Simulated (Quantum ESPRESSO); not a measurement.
## MnAlGe: magnetism against volume

Wanted: the trend of the moments of MnAlGe with volume.

Calculated with Quantum ESPRESSO 7.5; PBE; plane waves with GBRV 1.5 PBE potentials, no spin-orbit coupling.

Report form: the programs' logs are mostly left out.

### Step 1. Set-up

Symmetry: P4/nmm, No. 129, tetragonal system. The conventional cell has a = 3.914 Å, b = 3.914 Å, c = 5.933 Å, α = 90.00°, β = 90.00°, γ = 90.00°. Mn has 4 Al at 2.54 Å and 4 Ge at 2.57 Å and 4 Mn at 2.77 Å nearest. Nearest to Al lie 4 Mn at 2.54 Å and 5 Ge at 2.65 to 2.77 Å. Nearest to Ge lie 4 Mn at 2.57 Å and 5 Al at 2.65 to 2.77 Å. Farther neighbours are not listed.

The cell comes from the Crystallography Open Database.

### Step 2. Volume 0.92, ferro ++

All lengths scale alike; the factor is that of the volume. Atoms keep their fractional places. Seeded atoms are those given a starting moment.

pw.in

```
&CONTROL
  calculation = 'scf'
  prefix = 'pwscf'
  outdir = './tmp'
  pseudo_dir = './pseudo'
  disk_io = 'nowf'
  tprnfor = .true.
  tstress = .true.
/
&SYSTEM
  ibrav = 0
  nat = 6
  ntyp = 3
  ecutwfc = 40
  ecutrho = 280
  nbnd = 46
  occupations = 'smearing'
  smearing = 'fd'
  degauss = 0.00367493
  nspin = 2
  starting_magnetization(1) = 0.2333
  starting_magnetization(2) = 0
  starting_magnetization(3) = 0
/
&ELECTRONS
  conv_thr = 1.2d-08
  electron_maxstep = 150
  mixing_beta = 0.3
/
ATOMIC_SPECIES
Mn     54.9380 mn_pbe_v1.5.uspp.F.UPF
Al     26.9815 al_pbe_v1.uspp.F.UPF
Ge     72.6300 ge_pbe_v1.4.uspp.F.UPF
CELL_PARAMETERS bohr
   7.1936443735    0.0000000000    0.0000000000
   0.0000000000    7.1936443735    0.0000000000
   0.0000000000    0.0000000000   10.9044180042
ATOMIC_POSITIONS crystal
Mn      0.0000000000    0.0000000000    0.0000000000
Mn      0.5000000000    0.5000000000    0.0000000000
Al      0.5000000000    0.0000000000    0.7270000000
Al      0.0000000000    0.5000000000    0.2730000000
Ge      0.5000000000    0.0000000000    0.2800000000
Ge      0.0000000000    0.5000000000    0.7200000000
K_POINTS automatic
8 8 8 0 0 0
```

The run is started by

```console
$ OMP_NUM_THREADS=1 mpirun -n 2 pw.x -nk 2 -in pw.in > pw.out
```

Wall time 2.8 min (2 MPI ranks of Intel Xeon Platinum 8488C (Sapphire Rapids), shared host); peak memory 0.59 GiB; 5.6 min of CPU time.

Spin moment in the atom's sphere by atom:

```csv
atom,spin moment in the atom's sphere (μB)
Mn1,1.66
Mn2,1.66
Al3,-0.01
Al4,-0.01
Ge5,-0.04
Ge6,-0.04
```

Read from the output:

| Quantity | Value |
| --- | --- |
| smearing term TS | 0.02346 eV |
| pressure | 10.96 GPa |
| magnetization | 3.359 μB |
| absolute magnetization | 3.73 μB |
| final state | ferromagnetic |

### Step 3. Volume 0.92, antiferro +-

Edit pw.in of step 2 so:

```diff
@@ -12,6 +12,6 @@
   nat = 6
-  ntyp = 3
+  ntyp = 4
   ecutwfc = 40
   ecutrho = 280
-  nbnd = 46
+  nbnd = 43
   occupations = 'smearing'
@@ -21,4 +21,5 @@
   starting_magnetization(1) = 0.2333
-  starting_magnetization(2) = 0
+  starting_magnetization(2) = -0.2333
   starting_magnetization(3) = 0
+  starting_magnetization(4) = 0
 /
@@ -30,3 +31,4 @@
 ATOMIC_SPECIES
-Mn     54.9380 mn_pbe_v1.5.uspp.F.UPF
+Mn1    54.9380 mn_pbe_v1.5.uspp.F.UPF
+Mn2    54.9380 mn_pbe_v1.5.uspp.F.UPF
 Al     26.9815 al_pbe_v1.uspp.F.UPF
@@ -38,4 +40,4 @@
 ATOMIC_POSITIONS crystal
-Mn      0.0000000000    0.0000000000    0.0000000000
-Mn      0.5000000000    0.5000000000    0.0000000000
+Mn1     0.0000000000    0.0000000000    0.0000000000
+Mn2     0.5000000000    0.5000000000    0.0000000000
 Al      0.5000000000    0.0000000000    0.7270000000
```

Wall time 2.8 min (2 MPI ranks); peak memory 0.53 GiB.

Spin moment in the atom's sphere by atom:

```
atom  spin moment in the atom's sphere (μB)
 Mn1                                   1.74
 Mn2                                  -1.74
 Al3                                   0.00
 Al4                                   0.00
 Ge5                                   0.00
 Ge6                                   0.00
```

Read from the output:

* smearing term TS: 0.04067 eV
* pressure: 12.18 GPa
* magnetization: 0 μB
* absolute magnetization: 4.028 μB
* final state: antiferromagnetic

### Step 4. Volume 0.92, no spin polarisation

Edit pw.in of step 3 so:

```diff
@@ -12,3 +12,3 @@
   nat = 6
-  ntyp = 4
+  ntyp = 3
   ecutwfc = 40
@@ -19,7 +19,2 @@
   degauss = 0.00367493
-  nspin = 2
-  starting_magnetization(1) = 0.2333
-  starting_magnetization(2) = -0.2333
-  starting_magnetization(3) = 0
-  starting_magnetization(4) = 0
 /
@@ -31,4 +26,3 @@
 ATOMIC_SPECIES
-Mn1    54.9380 mn_pbe_v1.5.uspp.F.UPF
-Mn2    54.9380 mn_pbe_v1.5.uspp.F.UPF
+Mn     54.9380 mn_pbe_v1.5.uspp.F.UPF
 Al     26.9815 al_pbe_v1.uspp.F.UPF
@@ -40,4 +34,4 @@
 ATOMIC_POSITIONS crystal
-Mn1     0.0000000000    0.0000000000    0.0000000000
-Mn2     0.5000000000    0.5000000000    0.0000000000
+Mn      0.0000000000    0.0000000000    0.0000000000
+Mn      0.5000000000    0.5000000000    0.0000000000
 Al      0.5000000000    0.0000000000    0.7270000000
```

Elapsed: 66 s, on 2 MPI ranks; peak memory 0.39 GiB; 2.2 min of CPU time.

Read from the output:

| Item | Value |
| --- | --- |
| smearing term TS | 0.06258 eV |
| pressure | 7.945 GPa |
| final state | non-magnetic (no spin polarisation) |

### Step 5. Volume 1.08, ferro ++

Edit pw.in of step 4 so:

```diff
@@ -15,3 +15,3 @@
   ecutrho = 280
-  nbnd = 43
+  nbnd = 46
   occupations = 'smearing'
@@ -19,2 +19,6 @@
   degauss = 0.00367493
+  nspin = 2
+  starting_magnetization(1) = 0.2333
+  starting_magnetization(2) = 0
+  starting_magnetization(3) = 0
 /
@@ -30,5 +34,5 @@
 CELL_PARAMETERS bohr
-   7.1936443735    0.0000000000    0.0000000000
-   0.0000000000    7.1936443735    0.0000000000
-   0.0000000000    0.0000000000   10.9044180042
+   7.5885873965    0.0000000000    0.0000000000
+   0.0000000000    7.5885873965    0.0000000000
+   0.0000000000    0.0000000000   11.5030886621
 ATOMIC_POSITIONS crystal
```

The job ended after 3.1 min (2 MPI ranks; peak memory 0.66 GiB; 6.2 min of CPU time).

Numbers from this step:

```
smearing term TS       : 0.02841 eV
pressure               : -7.170 GPa
magnetization          : 4.281 μB
absolute magnetization : 5.048 μB
final state            : ferromagnetic
largest moment         : 2.238 μB
```

### Step 6. All points

The runs not shown differ from these in the moved quantity alone.

States, by row:

```csv
volume,ferro ++,antiferro +-,no spin polarisation
0.92,ferromagnetic,antiferromagnetic,non-magnetic
0.96,ferromagnetic,antiferromagnetic,non-magnetic
1,ferromagnetic,antiferromagnetic,non-magnetic
1.04,ferromagnetic,antiferromagnetic,non-magnetic
1.08,ferromagnetic,antiferromagnetic,non-magnetic
```

Table of largest site moment by volume:

| volume (factor) | ferro ++ (μB) | antiferro +- (μB) |
| --- | --- | --- |
| 0.9200 | 1.66 | 1.74 |
| 0.9600 | 1.71 | 1.96 |
| 1.0000 | 1.78 | 2.16 |
| 1.0400 | 1.93 | 2.36 |
| 1.0800 | 2.24 | 2.55 |

The energy less that of the parallel start by volume; values in meV a seeded atom:

```csv
volume (factor),antiferro +-,no spin polarisation
0.9200,194,234
0.9600,176,269
1.0000,150,302
1.0400,118,337
1.0800,87.1,381
```

The energy over the lowest by volume; values in meV an atom:

| volume (factor) | ferro ++ | antiferro +- | no spin polarisation |
| --- | --- | --- | --- |
| 0.9200 | 34.2 | 98.9 | 112 |
| 0.9600 | 5.68 | 64.3 | 95.3 |
| 1.0000 | 0 | 49.8 | 101 |
| 1.0400 | 11.7 | 50.9 | 124 |
| 1.0800 | 34.6 | 63.7 | 162 |

### Step 7. What came out

```json
{
 "moment, parallel start": "1.66 to 2.24 μB",
 "states met from these starts": "antiferromagnetic and ferromagnetic"
}
```

**Reading.** The moment of the parallel start goes from 1.66 μB at 0.92 to 2.24 μB at 1.08. The net moment of the cell goes from 3.36 to 4.28 μB. The radius of the spheres follows the nearest distance, so part of the change of the site moments is the spheres'. The largest moment of the start antiferro +- lies between 1.74 and 2.55 μB. The start antiferro +- lies over the parallel one at every finished point, by 87.1 to 194 meV a seeded atom.

[Logs and program files are shortened in this print: banners, set-up blocks, solver, clock and traceback lines can be left out without a mark of their own.]

[Logs are printed without paths, hosts, clocks, repeated set-up lines and the standing remarks that a program may print on its own settings, such as how far it seeks lower states.]

[Hosts, paths, dates, database ids (printed as entryN), source tags and the programs' standing remarks are cut or masked in the printed files.]

[Where a cell is said to come from a database of computed structures, the database is the Materials Project.]
